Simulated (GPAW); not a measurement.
**How Mn2ZnAs2 absorbs and reflects light**

Aim: the dielectric function of Mn2ZnAs2, and the optical constants that follow from it.

Method: DFT, RPBE, plane-wave PAW (GPAW data sets), scalar-relativistic, RPA, optical limit, in GPAW 26.7.0.

Most raw output is cut from this account.

### Step 1. Set-up

Symmetry: P-3m1, No. 164, trigonal system. Conventional cell: a = 4.099 Å, b = 4.099 Å, c = 6.572 Å, α = 90.00°, β = 90.00°, γ = 120.00°. Nearest to As lie 4 Mn at 2.53 to 2.62 Å and 3 Zn at 2.82 Å. Nearest to Zn lie 6 As at 2.82 Å. Nearest to Mn lie 4 As at 2.53 to 2.62 Å. Farther neighbours are not listed.

Structure file:

```cif
data_structure
_symmetry_space_group_name_H-M 'P 1'
_symmetry_Int_Tables_number 1
_cell_length_a 4.0990
_cell_length_b 4.0990
_cell_length_c 6.5720
_cell_angle_alpha 90.000
_cell_angle_beta 90.000
_cell_angle_gamma 120.000
_cell_volume 95.63
loop_
_atom_site_label
_atom_site_type_symbol
_atom_site_fract_x
_atom_site_fract_y
_atom_site_fract_z
_atom_site_occupancy
As1 As 0.66667 0.33333 0.23207 1
As2 As 0.33333 0.66667 0.76793 1
Zn3 Zn 0.00000 0.00000 0.00000 1
Mn4 Mn 0.66667 0.33333 0.63056 1
Mn5 Mn 0.33333 0.66667 0.36944 1
```

### Step 2. Ground state

First the ground state: is it a metal or has it a gap?

This step: DFT, RPBE, plane-wave PAW (GPAW data sets), scalar-relativistic, ground state (GPAW 26.7.0).

Input file gs.py:

```python
from ase import Atoms
from ase.dft.bandgap import bandgap
from gpaw import GPAW, PW, FermiDirac

atoms = Atoms(['As', 'As', 'Zn', 'Mn', 'Mn'],
              cell=[[4.09900000, 0.00000000, 0.00000000],
                    [-2.04950000, 3.54983813, 0.00000000],
                    [0.00000000, 0.00000000, 6.57200000]],
              scaled_positions=[[0.66666667, 0.33333333, 0.23207000],
                                [0.33333333, 0.66666667, 0.76793000],
                                [0.00000000, 0.00000000, 0.00000000],
                                [0.66666667, 0.33333333, 0.63056000],
                                [0.33333333, 0.66666667, 0.36944000]],
              pbc=[True, True, True])
atoms.set_initial_magnetic_moments([0.0, 0.0, 0.0, 4.0, 4.0])
atoms.calc = GPAW(mode=PW(500), xc='RPBE', kpts={'size': (6, 6, 4), 'gamma': True},
                  occupations=FermiDirac(0.05), maxiter=150, txt='gs.txt')
print('energy (eV)', atoms.get_potential_energy())
print('Fermi level (eV)', atoms.calc.get_fermi_level())
print('valence electrons', atoms.calc.get_number_of_electrons())
print('gap (eV)', bandgap(atoms.calc, output=None)[0])
print('direct gap (eV)', bandgap(atoms.calc, direct=True, output=None)[0])
print('moments', atoms.get_magnetic_moments().round(3).tolist())
atoms.calc.write('gs.gpw')
```

Started as:

```bash
$ OMP_NUM_THREADS=1 python gs.py
```

It took 2.3 min on 1 thread of Arm Neoverse V2, shared host; peak memory 0.27 GiB.

Numbers from this step:

```
energy       : -27.43 eV
Fermi energy : 6.342 eV
electrons    : 52
site moments : -0.06, -0.06, 0.051, 3.537, 3.537 μB
```

There are states at the Fermi level within the smearing, so the occupations stay smeared and the carriers get a Drude term.

### Step 3. Bands for the response

The response needs many more empty bands than the density does.

This step: DFT, RPBE, plane-wave PAW (GPAW data sets), scalar-relativistic, bands at fixed density (GPAW 26.7.0).

Input file nscf.py:

```python
from ase.dft.bandgap import bandgap
from gpaw import GPAW, FermiDirac

calc = GPAW('gs.gpw').fixed_density(kpts={'size': (12, 12, 6), 'gamma': True}, nbands=61, convergence={'bands': 55},
                                    occupations=FermiDirac(0.05), txt='nscf.txt')
print('gap (eV)', bandgap(calc, output=None)[0])
print('direct gap (eV)', bandgap(calc, direct=True, output=None)[0])
calc.write('full.gpw', mode='all')
```

Started as:

```bash
$ OMP_NUM_THREADS=1 python nscf.py
```

Wall time 14 min (1 thread); peak memory 0.76 GiB.

### Step 4. Dielectric function, RPA

Local fields let the induced charge screen the field inside the cell, which as a rule lowers ε, most along directions where the density is uneven.

This step: DFT, RPBE, plane-wave PAW (GPAW data sets), scalar-relativistic, RPA, optical limit (GPAW 26.7.0).

Input file df.py:

```python
from gpaw.response.df import DielectricFunction

df = DielectricFunction('full.gpw', frequencies={'type': 'nonlinear', 'domega0': 0.03, 'omega2': 8},
                        ecut=50,
                        eta=0.1,
                        nbands=55,
                        rate=0.05,
                        txt='df.txt')
for direction in ['x', 'z']:
    df.get_dielectric_function(xc='RPA', direction=direction, filename=f'df_{direction}.csv')
```

Started as:

```bash
$ OMP_NUM_THREADS=1 python df.py
```

It took 3.2 min on 1 thread; peak memory 0.57 GiB.

Some rows of df_x.csv (energy; Re and Im without local fields; Re and Im with them):

```text
0.000000, 5264.566799, 0.000000, 5263.359741, 0.000000
0.555532, -22.692548, 44.101460, -24.325393, 43.985745
1.143969, -1.930120, 19.012797, -3.389843, 18.250788
1.768324, 2.742614, 13.846432, 1.671605, 12.574743
2.431988, 0.614617, 13.277386, 0.324036, 12.302936
3.138794, 3.300454, 12.415427, 3.021029, 10.699880
3.893091, 1.162263, 12.175027, 1.631748, 10.733104
4.699832, -3.048552, 9.276635, -2.302765, 8.967340
5.564682, -1.914575, 5.515194, -1.724590, 5.332061
6.494155, -3.005118, 5.116389, -2.738029, 5.058235
7.495775, -2.359279, 3.232083, -2.237887, 3.147625
8.578281, -1.626735, 2.159282, -1.575875, 1.962932
9.751884, -1.361488, 1.932637, -1.087835, 1.791801
11.028587, -0.957282, 1.331245, -0.789655, 1.244444
12.422601, -0.765686, 0.890856, -0.575300, 0.908564
13.950874, -0.401681, 0.603192, -0.264016, 0.649383
15.633783, -0.087570, 0.474954, -0.022202, 0.506112
17.496047, 0.039160, 0.383566, 0.138416, 0.417851
```

Sum at mesh points, not converged in k. Table of Im ε by photon energy; read off at these points:

| photon energy (eV) | E ∥ x | E ∥ z |
| --- | --- | --- |
| 0.5 | 49.2 | 59.9 |
| 1.0 | 18.6 | 25.1 |
| 1.5 | 13.2 | 15.3 |
| 2.0 | 12.7 | 14.7 |
| 2.5 | 11.4 | 10.6 |
| 3.0 | 9.75 | 10.1 |
| 3.5 | 10.2 | 11.3 |
| 4.0 | 11.0 | 10.6 |
| 4.5 | 9.60 | 8.35 |
| 5.0 | 7.69 | 6.28 |
| 5.5 | 5.32 | 5.94 |
| 6.0 | 5.93 | 5.85 |
| 6.5 | 5.03 | 4.89 |
| 7.0 | 3.97 | 3.88 |
| 7.5 | 3.14 | 3.34 |
| 8.0 | 2.50 | 2.66 |
| 8.5 | 2.01 | 2.54 |
| 9.0 | 1.89 | 2.14 |
| 9.5 | 1.89 | 1.73 |
| 10.0 | 1.61 | 1.48 |
| 10.5 | 1.44 | 1.28 |
| 11.0 | 1.25 | 1.12 |
| 11.5 | 1.14 | 1.07 |
| 12.0 | 1.03 | 1.02 |
| 12.5 | 0.889 | 0.854 |
| 13.0 | 0.800 | 0.786 |
| 13.5 | 0.729 | 0.801 |
| 14.0 | 0.645 | 0.642 |
| 14.5 | 0.595 | 0.642 |
| 15.0 | 0.562 | 0.570 |
| 15.5 | 0.514 | 0.519 |
| 16.0 | 0.480 | 0.494 |
| 16.5 | 0.444 | 0.475 |
| 17.0 | 0.438 | 0.471 |
| 17.5 | 0.417 | 0.428 |
| 18.0 | 0.397 | 0.364 |
| 18.5 | 0.396 | 0.357 |
| 19.0 | 0.376 | 0.348 |

Values under 1 per cm are given as 1; sum at mesh points, not converged in k. The absorption coefficient by photon energy:

```
photon energy (eV)  E ∥ x (1/cm)  E ∥ z (1/cm)
             0.492         3.4e5         3.2e5
             1.010         3.9e5         4.0e5
             1.486         4.0e5         3.9e5
             1.985         4.6e5         5.3e5
             2.508         6.0e5         5.6e5
             3.018         5.8e5         6.2e5
             3.510         7.3e5         7.9e5
             3.980         9.1e5         9.4e5
             4.516         1.1e6         1.1e6
             4.981         1.2e6         1.0e6
             5.515         1.1e6         1.1e6
             6.021         1.2e6         1.2e6
             6.494         1.4e6         1.3e6
             6.985         1.4e6         1.3e6
             7.496         1.3e6         1.3e6
             8.026         1.3e6         1.3e6
             8.516         1.3e6         1.3e6
             9.023         1.2e6         1.3e6
             9.483         1.2e6         1.3e6
            10.026         1.3e6         1.3e6
            10.519         1.2e6         1.2e6
            11.029         1.2e6         1.2e6
            11.479         1.2e6         1.1e6
            12.023         1.2e6         1.1e6
            12.504         1.1e6         1.1e6
            13.000         1.1e6         1.0e6
            13.512         1.0e6         1.1e6
            14.040         9.7e5         9.5e5
            14.493         9.3e5         9.4e5
            14.960         9.0e5         9.2e5
            15.536         8.3e5         8.1e5
            16.031         7.8e5         7.8e5
            16.541         7.2e5         7.5e5
            16.959         7.0e5         7.7e5
            17.496         6.9e5         7.3e5
            18.049         6.4e5         6.2e5
            18.504         6.3e5         5.9e5
            18.969         6.3e5         6.0e5
```

The loss function −Im 1/ε at q → 0 has structure finer than the step of the table below, so its rows give means over 1 eV, whole bins alone (the curve runs from 0.305 to 19.4 eV). Peaks (eV: height): E ∥ x 16.6: 2.21; E ∥ z 17.8: 2.37.

Sum at mesh points, not converged in k. Loss function −Im 1/ε at q → 0 against energy loss; means over each step:

| energy loss (eV) | E ∥ x | E ∥ z |
| --- | --- | --- |
| 1 | 0.0416 | 0.0407 |
| 2 | 0.0768 | 0.0709 |
| 3 | 0.0957 | 0.0905 |
| 4 | 0.0947 | 0.0923 |
| 5 | 0.120 | 0.141 |
| 6 | 0.158 | 0.160 |
| 7 | 0.179 | 0.191 |
| 8 | 0.239 | 0.251 |
| 9 | 0.363 | 0.304 |
| 10 | 0.427 | 0.407 |
| 11 | 0.550 | 0.586 |
| 12 | 0.703 | 0.759 |
| 13 | 0.961 | 1.01 |
| 14 | 1.33 | 1.31 |
| 15 | 1.73 | 1.69 |
| 16 | 2.07 | 1.98 |
| 17 | 2.12 | 2.07 |
| 18 | 2.04 | 2.24 |

Sum at mesh points, not converged in k. Table of Im ε, E ∥ x by photon energy; read off at these points:

```csv
photon energy (eV),without local fields,with local fields
1.0,19.2,18.6
2.0,14.0,12.7
3.0,11.1,9.75
3.2,12.6,10.9
4.0,12.3,11.0
5.0,7.79,7.69
6.0,6.24,5.93
7.0,4.03,3.97
8.0,2.56,2.50
9.0,2.13,1.89
10.0,1.67,1.61
11.0,1.33,1.25
12.0,1.05,1.03
13.0,0.783,0.800
14.0,0.597,0.645
15.0,0.493,0.562
16.0,0.459,0.480
17.0,0.433,0.438
18.0,0.369,0.397
19.0,0.303,0.376
```

Sum at mesh points, not converged in k. Table of reflectivity at normal incidence by photon energy; read off at these points:

```
photon energy (eV)  E ∥ x (%)  E ∥ z (%)
              0.50       78.3       73.9
              1.00       63.4       61.9
              1.50       47.3       47.3
              2.00       43.3       47.5
              2.50       44.1       41.5
              3.00       37.2       38.9
              3.50       39.4       41.7
              4.00       42.5       43.6
              4.50       44.8       48.1
              5.00       47.3       42.6
              5.22       48.1       41.4
              5.50       42.2       38.8
              6.00       39.0       40.7
              6.50       46.7       44.2
              7.00       47.6       42.6
              7.50       45.9       45.5
              8.00       48.8       45.9
              8.50       44.6       39.9
              9.00       38.9       43.2
              9.50       37.3       42.8
             10.00       39.4       42.7
             10.50       37.7       40.8
             11.00       36.1       38.2
             11.50       36.1       34.6
             12.00       34.5       33.4
             12.50       34.6       32.5
             13.00       32.7       30.1
             13.50       30.7       28.7
             14.00       28.8       28.2
             14.50       26.5       24.4
             15.00       24.5       25.3
             15.50       22.0       20.5
             16.00       20.1       19.1
             16.50       17.5       17.0
             17.00       14.5       16.2
             17.50       14.5       16.0
             18.00       11.9       14.0
             18.50       10.8       11.2
             19.00       11.1       11.1
```

At chosen wavelengths:

```
wavelength (nm)   n x    k x  R (%) x   1/α x   n z    k z  R (%) z   1/α z
           1550  3.23  5.151     70.9   24 nm  3.85  4.379     63.9   28 nm
            800  2.61  2.518     46.1   25 nm  2.95  2.529     46.4   25 nm
            532  2.75  2.433     45.0   17 nm  2.53  2.441     45.1   17 nm
            450  2.39  1.931     37.2   19 nm  2.63  2.087     40.0   17 nm
            405  2.61  1.917     37.5   17 nm  2.54  2.017     38.8   16 nm
            308  2.39  2.276     42.7   11 nm  2.27  2.320     43.5   11 nm
            193  1.26  2.064     46.2  7.4 nm  1.26  1.983     44.3  7.7 nm
```

A polished face would reflect 44 % of daylight and look faintly yellow-green (CIE x = 0.322, y = 0.345 under D65).

### Step 5. Summary of results

What this shows: At this level (RPBE, RPA) Mn2ZnAs2 is a metal. The mesh is too coarse to trust the carriers' weight, the reflectivity or the colour to better than tens of per cent. A polished face would reflect 44 % of daylight and look faintly yellow-green (CIE x = 0.322, y = 0.345 under D65). The carriers' damping of 0.05 eV is typed, not computed; it shapes the response at the lowest energies. The magnetic state comes from one start and need not be the lowest. The curves end at 19 eV, about where the summed bands run out. In this version of GPAW the matrix elements of the optical limit are incomplete, which can lower ε − 1 by up to a tenth where first-row anions or d states rule, and shift it by more in d metals. GPAW's carrier term has the form −ωp²/(ω + i·rate)², which damps like twice the rate and fails at low energy, so the curves leave the lowest energies out. The sum runs over mesh points 0.16 Å⁻¹ apart with no interpolation, so peaks are partly noise of the mesh, and the Drude plasma energy, a sum over the Fermi surface, isn't converged.

[Machine, clock and banner lines and Python warnings are left out of the logs.]

[Logs are printed without paths, hosts, clocks, repeated set-up lines and the standing remarks that a program may print on its own settings, such as how far it seeks lower states.]

[Hosts, paths, dates, database ids (printed as entryN), source tags and the programs' standing remarks are cut or masked in the printed files.]
